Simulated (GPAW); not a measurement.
**CaF2 (Fluorite): what the settings do to the optical spectrum**

Aim: to see which settings the spectrum of CaF2 (Fluorite) depends on, and what each costs.

Program: GPAW 26.7.0. Level of theory: DFT, LDA, plane-wave PAW (GPAW data sets), scalar-relativistic, RPA, optical limit. Results are calculated unless marked as measured.

## Step 1: Set-up

The structure is cubic, space group Fm-3m (No. 225). Conventional cell: a = 5.462 Å, b = 5.462 Å, c = 5.462 Å, α = 90.00°, β = 90.00°, γ = 90.00°. Nearest to Ca lie 8 F at 2.37 Å. Nearest to F lie 4 Ca at 2.37 Å. Farther neighbours and most contacts between anions are not listed.

Structure file:

```cif
data_structure
_symmetry_space_group_name_H-M 'P 1'
_symmetry_Int_Tables_number 1
_cell_length_a 3.8622
_cell_length_b 3.8622
_cell_length_c 3.8622
_cell_angle_alpha 60.000
_cell_angle_beta 60.000
_cell_angle_gamma 60.000
_cell_volume 40.74
loop_
_atom_site_label
_atom_site_type_symbol
_atom_site_fract_x
_atom_site_fract_y
_atom_site_fract_z
_atom_site_occupancy
Ca1 Ca 0.00000 0.00000 0.00000 1
F2 F 0.75000 0.75000 0.75000 1
F3 F 0.25000 0.25000 0.25000 1
```

## Step 2: Bands for the response

At the fixed density, many empty bands are solved on the mesh of the response, since the spectrum sums over them.

This step: DFT, LDA, plane-wave PAW (GPAW data sets), scalar-relativistic, bands at fixed density (GPAW 26.7.0).

nscf.py

```python
from ase.dft.bandgap import bandgap
from gpaw import GPAW, FermiDirac

calc = GPAW('gs.gpw').fixed_density(kpts={'size': (10, 10, 10), 'gamma': True}, nbands=50, convergence={'bands': 44},
                                    occupations=FermiDirac(0.001), txt='nscf.txt')
print('gap (eV)', bandgap(calc, output=None)[0])
print('direct gap (eV)', bandgap(calc, direct=True, output=None)[0])
print('top band over the Fermi level (eV)', min(calc.get_eigenvalues(kpt=k)[43] for k in range(len(calc.get_ibz_k_points()))) - calc.get_fermi_level())
calc.write('full.gpw', mode='all')
```

Started as:

```sh
> OMP_NUM_THREADS=1 python nscf.py
```

Numbers of over 12 decimals in the logs are rounded to 6 here.

What it wrote:

```text
Diagonalizing LCAO Hamiltonian
Converting LCAO to pw mode
convergence criteria:
- Maximum integral of absolute [eigenst]ate change: 4e-08 eV^2 / valence electron
maximum number of iterations: 150

SCF iterations
|iter     |      energy | eigst |  dens |
|iter:   1||             | +3.68 |       |
|iter:   2||             | +2.32 |       |
|iter:   3||             | +1.27 |       |
[...]
|iter:   9||             | -5.74 |       |
|iter:  10||             | -6.84 |       |
|iter:  11||             | -7.52c|       |
SCF steps: 11
  __  _  _
 | _ |_)|_||  |
 |__||  | ||/\| - 26.7.0

Versions:
  Python: 3.12.14
  ASE:    3.29.0
  Numpy:  2.5.5
  Scipy:  1.18.1
  Libxc:  7.0.0

Input parameters:
  mode=PW(ecut=500.0),
  convergence={'bands': 44},
  gpts=array([20, 20, 20]),
  kpts=MonkhorstPack(size=(10, 10, 10), gamma=True),
  maxiter=150,
  nbands=50,
  occupations=Occupations(name='fermi-dirac', width=0.001, fixmagmom=False),
  parallel={},
  xc=XC(name='LDA')

--- standard output ---
gap (eV) 6.903771
direct gap (eV) 7.152018
top band over the Fermi level (eV) 41.157246
```

Wall time 43 s (1 thread of Arm Neoverse V1, shared host); peak memory 0.18 GiB.

Numbers from this step:

```
gap on the k-mesh      : 6.904 eV
direct gap on the mesh : 7.152 eV
```

## Step 3: Dielectric function, RPA

Transitions between filled and empty bands, summed over the zone, give the optical response, so mesh, band count and broadening shape it.

The induced potential is part of this response.

This step: DFT, LDA, plane-wave PAW (GPAW data sets), scalar-relativistic, RPA, optical limit (GPAW 26.7.0).

df.py

```python
from gpaw.response.df import DielectricFunction

df = DielectricFunction('full.gpw', frequencies={'type': 'nonlinear', 'domega0': 0.03, 'omega2': 8},
                        ecut=50,
                        eta=0.15,
                        nbands=44,
                        txt='df.txt')
for direction in ['x']:
    df.get_dielectric_function(xc='RPA', direction=direction, filename=f'df_{direction}.csv')
```

Started as:

```sh
> OMP_NUM_THREADS=1 python df.py
```

What it wrote:

```text
Using integrator: PointIntegrator
NonLinearFrequencyDescriptor(from 0.000 to 82.780 eV, 523 points)
Nonperiodic BCs:  [False False False]
Using integrator: PointIntegrator
NonLinearFrequencyDescriptor(from 0.000 to 82.780 eV, 523 points)
Nonperiodic BCs:  [False False False]

Calculating chi0 body with:
    Ground state adapter containing:
    Number of spins: 1
    Number of kpoints: 1000
    Number of irreducible kpoints: 47
    Number of completely occupied states: 12
    Number of partially occupied states: 12

    Linear response parametrization:
    q_c: [0.0, 0.0, 0.0]
[...]
Calculating chi0 optical extensions with:
    Ground state adapter containing:
    Number of spins: 1
    Number of kpoints: 1000
    Number of irreducible kpoints: 47
    Number of completely occupied states: 12
    Number of partially occupied states: 12

    Linear response parametrization:
    Number of frequency points: 523
    Planewave cutoff: 50.0
    Number of bands: 44
    Number of planewaves: 27
    Broadening (eta): 0.15
Integrating chi0 head and wings.

Symmetries of q_c:
    Direct symmetries (Uq -> q): 48
    Indirect symmetries (TUq -> q): 0
In total 48 allowed symmetries.

47 groups of equivalent kpoints. 95.3% reduction.

Integral kind: spectral function wings
```

Elapsed: 8.2 s, on 1 thread; peak memory 0.21 GiB.

Numbers from this step:

- electronic dielectric constant ε∞, mean over x, y and z (by symmetry where fewer were run): 2.260
- main peak of Im epsilon, first axis: 10.10 eV

Values under the direct gap are tails of Lorentzian lines. The Im ε, E ∥ x by photon energy; read off at these points:

```csv
photon energy (eV),"Im ε, E ∥ x"
0.00,0
0.50,0.00120
1.00,0.00244
1.50,0.00375
2.00,0.00517
2.50,0.00675
3.00,0.00857
3.50,0.0107
4.00,0.0133
4.50,0.0166
5.00,0.0210
5.50,0.0271
6.00,0.0365
6.50,0.0537
7.00,0.112
7.50,0.443
8.00,0.617
8.50,0.695
9.00,0.911
9.50,2.58
10.00,4.21
10.10,4.41
10.50,4.35
11.00,2.98
11.50,2.52
12.00,2.06
12.50,1.45
13.00,0.813
13.50,0.396
```

The Im ε, E ∥ x has its highest peak at 10.1 eV. 

## Step 4: Scissors of 0.4 eV

The gap is opened by hand; the transitions move up and the static response falls.

Edit df.py of step 3 so:

```diff
@@ -6,2 +6,3 @@
                         nbands=44,
+                        eshift=0.4,
                         txt='df.txt')
```

Started as:

```sh
> OMP_NUM_THREADS=1 python df.py
```

What it wrote:

```text
Using integrator: PointIntegrator
NonLinearFrequencyDescriptor(from 0.000 to 82.780 eV, 523 points)
Nonperiodic BCs:  [False False False]
Using integrator: PointIntegrator
NonLinearFrequencyDescriptor(from 0.000 to 82.780 eV, 523 points)
Nonperiodic BCs:  [False False False]

Calculating chi0 body with:
    Ground state adapter containing:
    Number of spins: 1
    Number of kpoints: 1000
    Number of irreducible kpoints: 47
    Number of completely occupied states: 12
    Number of partially occupied states: 12

    Linear response parametrization:
    q_c: [0.0, 0.0, 0.0]
[...]
Calculating chi0 optical extensions with:
    Ground state adapter containing:
    Number of spins: 1
    Number of kpoints: 1000
    Number of irreducible kpoints: 47
    Number of completely occupied states: 12
    Number of partially occupied states: 12

    Linear response parametrization:
    Number of frequency points: 523
    Planewave cutoff: 50.0
    Number of bands: 44
    Number of planewaves: 27
    Broadening (eta): 0.15
Integrating chi0 head and wings.

Symmetries of q_c:
    Direct symmetries (Uq -> q): 48
    Indirect symmetries (TUq -> q): 0
In total 48 allowed symmetries.

47 groups of equivalent kpoints. 95.3% reduction.

Integral kind: spectral function wings
```

The job ended after 8.1 s (1 thread; peak memory 0.21 GiB).

This step gave:

| Item | Value |
| --- | --- |
| electronic dielectric constant ε∞, mean over x, y and z (by symmetry where fewer were run) | 2.225 |
| main peak of Im epsilon, first axis | 10.50 eV |

The runs together. The Im ε by photon energy; read off at these points:

```csv
photon energy (eV),base run,scissors of 0.4 eV
0.00,0,0
0.50,0.00120,0.00108
1.00,0.00244,0.00218
1.50,0.00375,0.00335
2.00,0.00517,0.00460
2.50,0.00675,0.00599
3.00,0.00857,0.00756
3.50,0.0107,0.00939
4.00,0.0133,0.0116
4.50,0.0166,0.0143
5.00,0.0210,0.0177
5.50,0.0271,0.0224
6.00,0.0365,0.0289
6.50,0.0537,0.0393
7.00,0.112,0.0596
7.50,0.443,0.146
8.00,0.617,0.408
8.50,0.695,0.697
9.00,0.911,0.751
9.50,2.58,1.01
10.00,4.21,2.95
10.10,4.41,3.19
10.50,4.35,4.39
11.00,2.98,4.30
11.50,2.52,2.84
12.00,2.06,2.42
12.50,1.45,2.03
13.00,0.813,1.23
13.50,0.396,0.709
```

ε∞ goes from 2.26 to 2.23 and the main peak goes from 10.1 to 10.5 eV, at about the same cost with the bands' step included (this step alone took 8.1 s, against 8.2 s).

## Step 5: Scissors of 0.8 eV

A scissors shift moves all empty bands up rigidly, as a cheap stand-in for the quasiparticle correction.

Edit df.py of step 4 so:

```diff
@@ -6,3 +6,3 @@
                         nbands=44,
-                        eshift=0.4,
+                        eshift=0.8,
                         txt='df.txt')
```

Started as:

```sh
> OMP_NUM_THREADS=1 python df.py
```

What it wrote:

```text
Using integrator: PointIntegrator
NonLinearFrequencyDescriptor(from 0.000 to 82.780 eV, 523 points)
Nonperiodic BCs:  [False False False]
Using integrator: PointIntegrator
NonLinearFrequencyDescriptor(from 0.000 to 82.780 eV, 523 points)
Nonperiodic BCs:  [False False False]

Calculating chi0 body with:
    Ground state adapter containing:
    Number of spins: 1
    Number of kpoints: 1000
    Number of irreducible kpoints: 47
    Number of completely occupied states: 12
    Number of partially occupied states: 12

    Linear response parametrization:
    q_c: [0.0, 0.0, 0.0]
[...]
Calculating chi0 optical extensions with:
    Ground state adapter containing:
    Number of spins: 1
    Number of kpoints: 1000
    Number of irreducible kpoints: 47
    Number of completely occupied states: 12
    Number of partially occupied states: 12

    Linear response parametrization:
    Number of frequency points: 523
    Planewave cutoff: 50.0
    Number of bands: 44
    Number of planewaves: 27
    Broadening (eta): 0.15
Integrating chi0 head and wings.

Symmetries of q_c:
    Direct symmetries (Uq -> q): 48
    Indirect symmetries (TUq -> q): 0
In total 48 allowed symmetries.

47 groups of equivalent kpoints. 95.3% reduction.

Integral kind: spectral function wings
```

Elapsed: 8.1 s, on 1 thread; peak memory 0.21 GiB.

Read-outs, printed or worked out from the files:

```
electronic dielectric constant ε∞, mean over x, y and z (by symmetry where fewer were run) : 2.192
main peak of Im epsilon, first axis                                                        : 10.90 eV
```

The runs together. Im ε against photon energy; read off at these points:

```csv
photon energy (eV),base run,scissors of 0.8 eV
0.00,0,0
0.50,0.00120,9.7e-4
1.00,0.00244,0.00196
1.50,0.00375,0.00300
2.00,0.00517,0.00412
2.50,0.00675,0.00534
3.00,0.00857,0.00671
3.50,0.0107,0.00829
4.00,0.0133,0.0101
4.50,0.0166,0.0124
5.00,0.0210,0.0152
5.50,0.0271,0.0188
6.00,0.0365,0.0237
6.50,0.0537,0.0309
7.00,0.112,0.0424
7.50,0.443,0.0670
8.00,0.617,0.183
8.50,0.695,0.388
9.00,0.911,0.669
9.50,2.58,0.837
10.00,4.21,1.26
10.10,4.41,1.57
10.50,4.35,3.20
10.88,3.22,4.41
11.00,2.98,4.32
11.50,2.52,3.98
12.00,2.06,2.70
12.50,1.45,2.30
13.00,0.813,1.93
13.50,0.396,1.06
```

ε∞ goes from 2.26 to 2.19 and the main peak goes from 10.1 to 10.9 eV, at about the same cost with the bands' step included (this step alone took 8.1 s, against 8.2 s).

## Step 6: Scissors of 1.2 eV

Edit df.py of step 5 so:

```diff
@@ -6,3 +6,3 @@
                         nbands=44,
-                        eshift=0.8,
+                        eshift=1.2,
                         txt='df.txt')
```

Started as:

```sh
> OMP_NUM_THREADS=1 python df.py
```

What it wrote:

```text
Using integrator: PointIntegrator
NonLinearFrequencyDescriptor(from 0.000 to 82.780 eV, 523 points)
Nonperiodic BCs:  [False False False]
Using integrator: PointIntegrator
NonLinearFrequencyDescriptor(from 0.000 to 82.780 eV, 523 points)
Nonperiodic BCs:  [False False False]

Calculating chi0 body with:
    Ground state adapter containing:
    Number of spins: 1
    Number of kpoints: 1000
    Number of irreducible kpoints: 47
    Number of completely occupied states: 12
    Number of partially occupied states: 12

    Linear response parametrization:
    q_c: [0.0, 0.0, 0.0]
[...]
Calculating chi0 optical extensions with:
    Ground state adapter containing:
    Number of spins: 1
    Number of kpoints: 1000
    Number of irreducible kpoints: 47
    Number of completely occupied states: 12
    Number of partially occupied states: 12

    Linear response parametrization:
    Number of frequency points: 523
    Planewave cutoff: 50.0
    Number of bands: 44
    Number of planewaves: 27
    Broadening (eta): 0.15
Integrating chi0 head and wings.

Symmetries of q_c:
    Direct symmetries (Uq -> q): 48
    Indirect symmetries (TUq -> q): 0
In total 48 allowed symmetries.

47 groups of equivalent kpoints. 95.3% reduction.

Integral kind: spectral function wings
```

Elapsed: 8.2 s, on 1 thread; peak memory 0.21 GiB.

This step gave:

- electronic dielectric constant ε∞, mean over x, y and z (by symmetry where fewer were run): 2.161
- main peak of Im epsilon, first axis: 11.30 eV

The runs together. Table of Im ε by photon energy; read off at these points:

```csv
photon energy (eV),base run,scissors of 1.2 eV
0.00,0,0
0.50,0.00120,8.8e-4
1.00,0.00244,0.00177
1.50,0.00375,0.00271
2.00,0.00517,0.00371
2.50,0.00675,0.00479
3.00,0.00857,0.00600
3.50,0.0107,0.00737
4.00,0.0133,0.00897
4.50,0.0166,0.0109
5.00,0.0210,0.0132
5.50,0.0271,0.0161
6.00,0.0365,0.0199
6.50,0.0537,0.0252
7.00,0.112,0.0329
7.50,0.443,0.0459
8.00,0.617,0.0769
8.50,0.695,0.243
9.00,0.911,0.431
9.50,2.58,0.635
10.00,4.21,0.913
10.10,4.41,0.934
10.50,4.35,1.57
11.00,2.98,3.44
11.33,2.56,4.40
11.50,2.52,4.31
12.00,2.06,3.49
12.50,1.45,2.59
13.00,0.813,2.16
13.50,0.396,1.82
```

ε∞ goes from 2.26 to 2.16 and the main peak goes from 10.1 to 11.3 eV, at about the same cost with the bands' step included (this step alone took 8.2 s, against 8.2 s).

## Step 7: Scissors of 1.6 eV

Edit df.py of step 6 so:

```diff
@@ -6,3 +6,3 @@
                         nbands=44,
-                        eshift=1.2,
+                        eshift=1.6,
                         txt='df.txt')
```

Started as:

```sh
> OMP_NUM_THREADS=1 python df.py
```

What it wrote:

```text
Using integrator: PointIntegrator
NonLinearFrequencyDescriptor(from 0.000 to 82.780 eV, 523 points)
Nonperiodic BCs:  [False False False]
Using integrator: PointIntegrator
NonLinearFrequencyDescriptor(from 0.000 to 82.780 eV, 523 points)
Nonperiodic BCs:  [False False False]

Calculating chi0 body with:
    Ground state adapter containing:
    Number of spins: 1
    Number of kpoints: 1000
    Number of irreducible kpoints: 47
    Number of completely occupied states: 12
    Number of partially occupied states: 12

    Linear response parametrization:
    q_c: [0.0, 0.0, 0.0]
[...]
Calculating chi0 optical extensions with:
    Ground state adapter containing:
    Number of spins: 1
    Number of kpoints: 1000
    Number of irreducible kpoints: 47
    Number of completely occupied states: 12
    Number of partially occupied states: 12

    Linear response parametrization:
    Number of frequency points: 523
    Planewave cutoff: 50.0
    Number of bands: 44
    Number of planewaves: 27
    Broadening (eta): 0.15
Integrating chi0 head and wings.

Symmetries of q_c:
    Direct symmetries (Uq -> q): 48
    Indirect symmetries (TUq -> q): 0
In total 48 allowed symmetries.

47 groups of equivalent kpoints. 95.3% reduction.

Integral kind: spectral function wings
```

The job ended after 8.3 s (1 thread; peak memory 0.21 GiB).

Numbers from this step:

```
electronic dielectric constant ε∞, mean over x, y and z (by symmetry where fewer were run) : 2.132
main peak of Im epsilon, first axis                                                        : 11.71 eV
```

The runs together. Table of Im ε by photon energy; read off at these points:

```csv
photon energy (eV),base run,scissors of 1.6 eV
0.00,0,0
0.50,0.00120,8.0e-4
1.00,0.00244,0.00161
1.50,0.00375,0.00245
2.00,0.00517,0.00335
2.50,0.00675,0.00432
3.00,0.00857,0.00539
3.50,0.0107,0.00660
4.00,0.0133,0.00798
4.50,0.0166,0.00960
5.00,0.0210,0.0116
5.50,0.0271,0.0140
6.00,0.0365,0.0170
6.50,0.0537,0.0210
7.00,0.112,0.0267
7.50,0.443,0.0351
8.00,0.617,0.0500
8.50,0.695,0.0910
9.00,0.911,0.353
9.50,2.58,0.499
10.00,4.21,0.643
10.10,4.41,0.698
10.50,4.35,0.934
11.00,2.98,2.03
11.50,2.52,3.78
11.71,2.28,4.41
12.00,2.06,4.36
12.50,1.45,3.18
13.00,0.813,2.55
13.50,0.396,2.08
```

ε∞ goes from 2.26 to 2.13 and the main peak goes from 10.1 to 11.7 eV, at about the same cost with the bands' step included (this step alone took 8.3 s, against 8.2 s).

## Step 8: Scissors of 2 eV

Edit df.py of step 7 so:

```diff
@@ -6,3 +6,3 @@
                         nbands=44,
-                        eshift=1.6,
+                        eshift=2.0,
                         txt='df.txt')
```

Started as:

```sh
> OMP_NUM_THREADS=1 python df.py
```

What it wrote:

```text
Using integrator: PointIntegrator
NonLinearFrequencyDescriptor(from 0.000 to 82.780 eV, 523 points)
Nonperiodic BCs:  [False False False]
Using integrator: PointIntegrator
NonLinearFrequencyDescriptor(from 0.000 to 82.780 eV, 523 points)
Nonperiodic BCs:  [False False False]

Calculating chi0 body with:
    Ground state adapter containing:
    Number of spins: 1
    Number of kpoints: 1000
    Number of irreducible kpoints: 47
    Number of completely occupied states: 12
    Number of partially occupied states: 12

    Linear response parametrization:
    q_c: [0.0, 0.0, 0.0]
[...]
Calculating chi0 optical extensions with:
    Ground state adapter containing:
    Number of spins: 1
    Number of kpoints: 1000
    Number of irreducible kpoints: 47
    Number of completely occupied states: 12
    Number of partially occupied states: 12

    Linear response parametrization:
    Number of frequency points: 523
    Planewave cutoff: 50.0
    Number of bands: 44
    Number of planewaves: 27
    Broadening (eta): 0.15
Integrating chi0 head and wings.

Symmetries of q_c:
    Direct symmetries (Uq -> q): 48
    Indirect symmetries (TUq -> q): 0
In total 48 allowed symmetries.

47 groups of equivalent kpoints. 95.3% reduction.

Integral kind: spectral function wings
```

Elapsed: 8.1 s, on 1 thread; peak memory 0.21 GiB.

This step gave:

| Property | Result |
| --- | --- |
| electronic dielectric constant ε∞, mean over x, y and z (by symmetry where fewer were run) | 2.105 |
| main peak of Im epsilon, first axis | 12.11 eV |

The runs together. The Im ε by photon energy; read off at these points:

```csv
photon energy (eV),base run,scissors of 2 eV
0.00,0,0
0.50,0.00120,7.3e-4
1.00,0.00244,0.00146
1.50,0.00375,0.00223
2.00,0.00517,0.00304
2.50,0.00675,0.00391
3.00,0.00857,0.00487
3.50,0.0107,0.00593
4.00,0.0133,0.00714
4.50,0.0166,0.00854
5.00,0.0210,0.0102
5.50,0.0271,0.0122
6.00,0.0365,0.0147
6.50,0.0537,0.0179
7.00,0.112,0.0222
7.50,0.443,0.0282
8.00,0.617,0.0375
8.50,0.695,0.0547
9.00,0.911,0.113
9.50,2.58,0.437
10.00,4.21,0.617
10.10,4.41,0.704
10.50,4.35,0.694
11.00,2.98,0.918
11.50,2.52,2.57
12.00,2.06,4.20
12.10,2.03,4.40
12.50,1.45,4.36
13.00,0.813,2.98
13.50,0.396,2.52
```

ε∞ goes from 2.26 to 2.10 and the main peak goes from 10.1 to 12.1 eV, at about the same cost with the bands' step included (this step alone took 8.1 s, against 8.2 s).

## Step 9: Runs side by side

Times include the step that made the bands; memory is that of the last step alone.

Times are for 1 thread of Arm Neoverse V1, shared host. The runs compared:

```csv
no.,run,"electronic dielectric constant ε∞, mean over x, y and z (by symmetry where fewer were run)","main peak of Im epsilon, first axis (eV)",time,memory (GiB)
1,"dielectric function, RPA",2.260,10.10,51 s,0.21
2,scissors of 0.4 eV,2.225,10.50,51 s,0.21
3,scissors of 0.8 eV,2.192,10.90,51 s,0.21
4,scissors of 1.2 eV,2.161,11.30,51 s,0.21
5,scissors of 1.6 eV,2.132,11.71,51 s,0.21
6,scissors of 2 eV,2.105,12.11,51 s,0.21
```

## Step 10: Summary of results

```
electronic dielectric constant ε∞, mean over x, y and z (by symmetry where fewer were run) (RPA) : 2.26
main peak of Im epsilon, first axis                                                              : 10.1 eV
```

ε∞ moves most in “scissors of 2 eV” (-7 %), “scissors of 1.6 eV” (-6 %) and “scissors of 1.2 eV” (-4 %). On the mesh the gap is 6.90 eV and the least direct gap 7.15 eV, so on this mesh the band edges lie at different points. Across the runs of step 9 the electronic dielectric constant ε∞, mean over x, y and z (by symmetry where fewer were run) runs from 2.10 (scissors of 2 eV) to 2.26 (dielectric function, RPA). Excitons and phonon-assisted transitions are missing; LDA gaps are as a rule too small, which pulls the onset down and ε∞ up. The sum runs over mesh points, so small or evenly spaced maxima can still be ripples of the mesh. In this version of GPAW the matrix elements of the optical limit are incomplete, which can lower ε − 1 by up to a tenth where first-row anions or d states rule, and shift it by more in d metals.

[Machine, clock and banner lines and Python warnings are left out of the logs.]

[Logs are printed without paths, hosts, clocks, repeated set-up lines and the standing remarks that a program may print on its own settings, such as how far it seeks lower states.]

[Hosts, paths, dates, database ids (printed as entryN), source tags and the programs' standing remarks are cut or masked in the printed files.]
